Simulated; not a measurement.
## GaAs (F-43m): energy less the reference against strain, fitted and tested on a withheld row

System: GaAs (F-43m), 1 Ga and 1 As in the cell. From the study “GaAs (F-43m): modes against biaxial strain in the (111) plane”.

Method: DFT PBE, scalar-relativistic, plane waves, PAW; PAW set soft_1. Settings shared by all rows: cutoff 420 eV, 12×12×12 k-mesh. Only the zone centre was solved, so an instability at another wavevector cannot show here.

Stress is positive in compression; energies are extrapolated to zero smearing, and E0 is that at rest; the edges not held and the atoms are relaxed in each cell.

The table, with one value held back:

| strain (%) | energy less the reference (meV/atom) |
| --- | --- |
| -4 | 37.86 |
| -3 | 20.81 |
| -2 | 9.03 |
| -1 | 2.20 |
| 0 | 0.00 |
| 1 | ? |
| 2 | 8.03 |
| 3 | 17.64 |
| 4 | 30.61 |

Fit the rows given and predict the energy less the reference at strain = 1 %.

**Law.** Counted from rest, the energy starts with the square of the strain, and a cubic term holds the first anharmonic part. In symbols, E = c2 x² + c3 x³, x in %, with energy less the reference in meV/atom.

**Fit.** Least squares on 7 rows gives c2 = 2.1385 and c3 = -0.057025.

| strain (%) | computed | fit | computed − fit |
| --- | --- | --- | --- |
| -4 | 37.86 | 37.866 | -0.006 |
| -3 | 20.81 | 20.786 | 0.024 |
| -2 | 9.03 | 9.010 | 0.020 |
| -1 | 2.20 | 2.196 | 0.004 |
| 2 | 8.03 | 8.098 | -0.068 |
| 3 | 17.64 | 17.707 | -0.067 |
| 4 | 30.61 | 30.566 | 0.044 |

The cubic term is negative, so stretching costs less than compression of the same size.

**Prediction.** At strain = 1 % the law predicts 2.081 meV/atom. The computed value is 2.07 meV/atom, 0.011 below the prediction. The row lies between fitted rows, so this is an interpolation. The miss is smaller than the rms residual of the fit, 0.041.

Measured cost of this study's runs, whether or not they are used above (PBE, GaAs, 2 atoms, k-mesh 12×12×12, cutoff 420 eV), all on 4 threads of Arm Neoverse V2, shared host:

| run | runs | wall time |
| --- | --- | --- |
| cell relaxation | 10 | 3.2 to 18 s each |
| DFPT phonons | 9 | 11 to 34 s each |

[Hosts, paths, dates, database ids (printed as entryN), source tags and the programs' standing remarks are cut or masked in the printed files.]
